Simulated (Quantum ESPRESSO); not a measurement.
# E(q) of MnAu from supercells, part 2 of 2

Aim: the energy of flat spin spirals of MnAu that close within a few cells.

Quantum ESPRESSO 7.5; PBE; plane waves with SPMS 1.0 PBE potentials, no spin-orbit coupling, flat spiral in a supercell.

So far, absolute magnetization (μB): step 2 (parallel moments, one cell) 4.31.

### Step 5. One turn in 4 cells along the input cell's a

Neighbouring cells are turned by 90° in the xy plane; the cell holds 8 atoms.

Contents of pw.in:

```
&CONTROL
  calculation = 'scf'
  prefix = 'pwscf'
  outdir = './tmp'
  pseudo_dir = './pseudo'
  disk_io = 'nowf'
/
&SYSTEM
  ibrav = 0
  celldm(1) = 8
  nat = 8
  ntyp = 7
  ecutwfc = 60
  nbnd = 160
  occupations = 'smearing'
  smearing = 'fd'
  degauss = 0.00999582
  noncolin = .true.
  starting_magnetization(1) = 0.2333
  angle1(1) = 90
  angle2(1) = 45
  starting_magnetization(2) = 0.2333
  angle1(2) = 90
  angle2(2) = 135
  starting_magnetization(3) = 0.2333
  angle1(3) = 90
  angle2(3) = -135
  starting_magnetization(4) = 0.2333
  angle1(4) = 90
  angle2(4) = -45
  starting_magnetization(5) = 0
  starting_magnetization(6) = 0
  starting_magnetization(7) = 0
/
&ELECTRONS
  conv_thr = 8d-08
  electron_maxstep = 150
  mixing_beta = 0.3
/
ATOMIC_SPECIES
Mn1    54.9380 25_Mn_15_1.8_2.3_pbe_n_v1.0.upf
Mn2    54.9380 25_Mn_15_1.8_2.3_pbe_n_v1.0.upf
Mn3    54.9380 25_Mn_15_1.8_2.3_pbe_n_v1.0.upf
Mn4    54.9380 25_Mn_15_1.8_2.3_pbe_n_v1.0.upf
Au1   196.9666 79_Au_19_2.4_2.5_pbe_n_v1.0.upf
Au2   196.9666 79_Au_19_2.4_2.5_pbe_n_v1.0.upf
Au3   196.9666 79_Au_19_2.4_2.5_pbe_n_v1.0.upf
CELL_PARAMETERS alat
   3.0129084683737    0.0000000000000    0.0000000000000
   0.0000000000000    0.7532271170934    0.0000000000000
   0.0000000000000    0.0000000000000    0.7818418225040
ATOMIC_POSITIONS crystal
Mn1     0.1250000000    0.5000000000    0.5000000000
Mn2     0.3750000000    0.5000000000    0.5000000000
Mn3     0.6250000000    0.5000000000    0.5000000000
Mn4     0.8750000000    0.5000000000    0.5000000000
Au1     0.0000000000    0.0000000000    0.0000000000
Au1     0.2500000000    0.0000000000    0.0000000000
Au2     0.5000000000    0.0000000000    0.0000000000
Au3     0.7500000000    0.0000000000    0.0000000000
K_POINTS automatic
3 6 6 0 0 0
```

Command:

```console
OMP_NUM_THREADS=1 mpirun -n 4 pw.x -nk 4 -in pw.in > pw.out
```

The log of the run:

```text
     [... lines left out ...]
Program PWSCF v.7.5 starts
     [... lines left out ...]
     number of atoms/cell      =            8
     [... lines left out ...]
     number of electrons       =       136.00
     number of Kohn-Sham states=          160
     kinetic-energy cutoff     =      60.0000  Ry
     charge density cutoff     =     240.0000  Ry
     scf convergence threshold =      8.0E-08
     [... lines left out ...]
     Noncollinear calculation without spin-orbit
     [... lines left out ...]
      2 Sym. Ops. (no inversion) found
     [... lines left out ...]
     number of k points=    60  Fermi-Dirac smearing, width (Ry)=  0.0100
     [... lines left out ...]
     iteration # 17     ecut=    60.00 Ry     beta= 0.30
     [... lines left out ...]
     atom number    1 relative position :    0.3766   0.3766   0.3909
     [... lines left out ...]
     magnetization :          2.812855    2.813577    0.000000
     [... lines left out ...]
     atom number    2 relative position :    1.1298   0.3766   0.3909
[...]
magnetization :         -2.813346    2.812988   -0.000000
[...]
atom number    3 relative position :    1.8831   0.3766   0.3909
[...]
magnetization :         -2.813684   -2.812798    0.000000
[...]
atom number    4 relative position :    2.6363   0.3766   0.3909
[...]
magnetization :          2.813124   -2.813373   -0.000000
     [... lines left out ...]
     atom number    5 relative position :    0.0000   0.0000   0.0000
     [... lines left out ...]
     magnetization :          0.062620    0.000023    0.000000
     [... lines left out ...]
     atom number    6 relative position :    0.7532   0.0000   0.0000
     [... lines left out ...]
     magnetization :         -0.000020    0.062619    0.000000
     [... lines left out ...]
     atom number    7 relative position :    1.5065   0.0000   0.0000
     [... lines left out ...]
     magnetization :         -0.062635    0.000016   -0.000000
     [... lines left out ...]
     atom number    8 relative position :    2.2597   0.0000   0.0000
     [... lines left out ...]
     magnetization :          0.000014   -0.062619    0.000000
     [... lines left out ...]
     the Fermi energy is    17.6094 ev
!    total energy              =   -1993.72608703 Ry
     estimated scf accuracy    <       0.00000005 Ry
     smearing contrib. (-TS)   =      -0.02209571 Ry
     [... lines left out ...]
     total magnetization       =    -0.00     0.00    -0.00 Bohr mag/cell
     absolute magnetization    =    17.21 Bohr mag/cell
     convergence has been achieved in  17 iterations
```

Wall time 23 min (4 MPI ranks of Arm Neoverse V1, shared host); peak memory 3.3 GiB; 1.6 h of CPU time.

Numbers from this step:

```yaml
smearing_term_ts: 0.3006 eV
magnetization: -0.001, 0, 0 μB
absolute_magnetization: 17.21 μB
final_state: non-collinear
largest_moment: 3.979 μB
```

### Step 6. What a mistake does

One input was spoiled on purpose, to see how the program answers.

Contents of pw.in:

```
&CONTROL
  calculation = 'scf'
  prefix = 'pwscf'
  outdir = './tmp'
  pseudo_dir = './pseudo'
  disk_io = 'nowf'
/
&SYSTEM
  ibrav = 0
  nat = 2
  ntyp = 2
  ecutwfc = 60
  nbnd = 23
  occupations = 'smearing'
  smearing = 'fd'
  degauss = 0.00999582
  nspin = 2
  starting_magnetization(1) = 0.2333
  starting_magnetization(2) = 0
/
&ELECTRONS
  conv_thr = 2d-08
  electron_maxstep = 60
  mixing_beta = 0.3
/
ATOMIC_SPECIES
Mn     54.9380 25_Mn_15_1.8_2.3_pbe_n_v1.0.upf
Au    196.9666 79_Au_19_2.4_2.5_pbe_n_v1.0.upf
CELL_PARAMETERS angstrom
   3.1887250000    0.0000000000    0.0000000000
   0.0000000000    3.1887250000    0.0000000000
   0.0000000000    0.0000000000    3.3098630000
ATOMIC_POSITIONS crystal
Mn      0.5000000000    0.5000000000    0.5000000000
Au      0.0000000000    0.0000000000    0.0000000000
K_POINTS automatic
6 6 6 0 0 0
HUBBARD {ortho-atomic}
U Mn-6f 5.0
```

The log of the run:

```text
     [... lines left out ...]
Program PWSCF v.7.5 starts
     [... lines left out ...]
     Error in routine determine_hubbard_occ (1):
     Mismatch between the requested and available manifolds
 %%%%%%%%%%%%%%%%%%%%%%%%%%%%%%%%%%%%%%%%%%%%%%%%%%%%%%%%%%%%%%%%%%%%%%%%%%%%%%
     stopping ...
```

Elapsed: 0.56 s, on 4 MPI ranks; peak memory 0.06 GiB.

The input was rejected at the start.

The program's message: “determine_hubbard_occ (1): Mismatch between the requested and available manifolds”

The fault put into the input: a U on a shell that the file lacks.

### Step 7. The spirals together

Spirals:

```csv
q along the reciprocal vector,energy less that at q = 0 (meV a seeded atom),largest site moment (μB),typed angles kept,CPU time (s)
0,0,3.976,yes,380
0.25,-38.03,3.979,yes,5618
0.3333,-65.84,3.985,yes,3301
0.5,-105.5,3.99,yes,1139
```

Energy less that at q = 0, self-consistent against path:

| path (Å⁻¹) | energy less that at q = 0, self-consistent (meV a seeded atom) |
| --- | --- |
| 0.000 | 0 |
| 0.493 | -38.0 |
| 0.657 | -65.8 |
| 0.985 | -105 |

### Step 8. What came out

| Item | Value |
| --- | --- |
| lowest point | q = 0.5 along a*, -105 meV a seeded atom |
| highest point | q = 0, 0 meV a seeded atom |

**Reading.** The state at q = 0.5 lies 105 meV a seeded atom under the parallel one, with neighbouring cells opposed. The moment changes by 0.35 % between the spirals. The cell of 4 repeats took 15 times the CPU time of the single cell, though its mesh is shorter in proportion. Here a and a* are vectors of the cell in the input, which need not be the conventional cell, and only this direction was probed. The mesh is coarse, so differences of some ten meV can be noise in a metal. This program evaluates a GGA otherwise when all starting moments share an axis than when they do not, so collinear and canted runs are not quite comparable. Energies are free energies at an electronic temperature of 1580 K, which lowers moments and differences where the moments are itinerant. The cutoff lies under the 70 Ry that these files are usually run at.

[Logs and program files are shortened in this print: banners, set-up blocks, solver, clock and traceback lines can be left out without a mark of their own.]

[Logs are printed without paths, hosts, clocks, repeated set-up lines and the standing remarks that a program may print on its own settings, such as how far it seeks lower states.]

[Hosts, paths, dates, database ids (printed as entryN), source tags and the programs' standing remarks are cut or masked in the printed files.]

[Where a cell is said to come from a database of computed structures, the database is the Materials Project.]
